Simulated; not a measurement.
The system is CrB2, space group P6/mmm.

The structure is hexagonal, space group P6/mmm (No. 191). The conventional cell has a = 2.970 Å, b = 2.970 Å, c = 3.070 Å, α = 90.00°, β = 90.00°, γ = 120.00°. Nearest to Cr lie 12 B at 2.30 Å. B has 3 B at 1.71 Å and 6 Cr at 2.30 Å nearest. Farther neighbours are not listed.

```xyz
6
Lattice="2.9700 0.0000 0.0000 -2.9700 5.1442 0.0000 0.0000 0.0000 3.0700" Properties=species:S:1:pos:R:3 pbc="T T T"
Cr    0.0000    0.0000    0.0000
Cr   -1.4850    2.5721    0.0000
B     0.0000    1.7147    1.5350
B    -1.4850    4.2868    1.5350
B     1.4850    0.8574    1.5350
B     0.0000    3.4295    1.5350
```

Computed with an electronic-structure code: PBE; plane-wave spin-polarised DFT, collinear, default PAW files, self-consistent single point. Settings: cutoff 420 eV, 14×7×12 k-mesh, Fermi-Dirac occupations, smearing width 0.05 eV, search for lower states off, initial order antiferro q=(0,1/2,0) +-, supercell matrix ([1, 0, 0], [0, 2, 0], [0, 0, 1]), starting moments 2.5 -2.5 0 0 0 0 μB. Functional: PBE. The cell is a database entry; whether it is the phase that this substance takes at low temperature was not checked, so the results belong to this structure alone. The program's own search for lower states was off in the run that this rests on.

Predict the site moment.

Opposed moments of equal size cancel, so the cell has no net moment. Symmetry leaves 2 kinds of site among the 6 atoms, and equivalent atoms carry values of equal size. Of the site moment by atom, the largest in size is -1.25 μB, on Cr2.

Site moment by atom:

| atom | site moment (μB) |
| --- | --- |
| Cr1 | 1.25 |
| Cr2 | -1.25 |
| B3 | 0.01 |
| B4 | -0.01 |
| B5 | -0.01 |
| B6 | 0.01 |

The run (SCF, PBE, spin-polarised, CrB2, 6 atoms, k-mesh 14×7×12, cutoff 420 eV) took 30 s on 2 threads of Arm Neoverse V2, shared host.

[Logs and program files are shortened in this print: banners, set-up blocks, solver, clock and traceback lines can be left out without a mark of their own.]

[Logs are printed without paths, hosts, clocks, repeated set-up lines and the standing remarks that a program may print on its own settings, such as how far it seeks lower states.]

[Hosts, paths, dates, database ids (printed as entryN), source tags and the programs' standing remarks are cut or masked in the printed files.]

[Where a cell is said to come from a database of computed structures, the database is the Materials Project.]
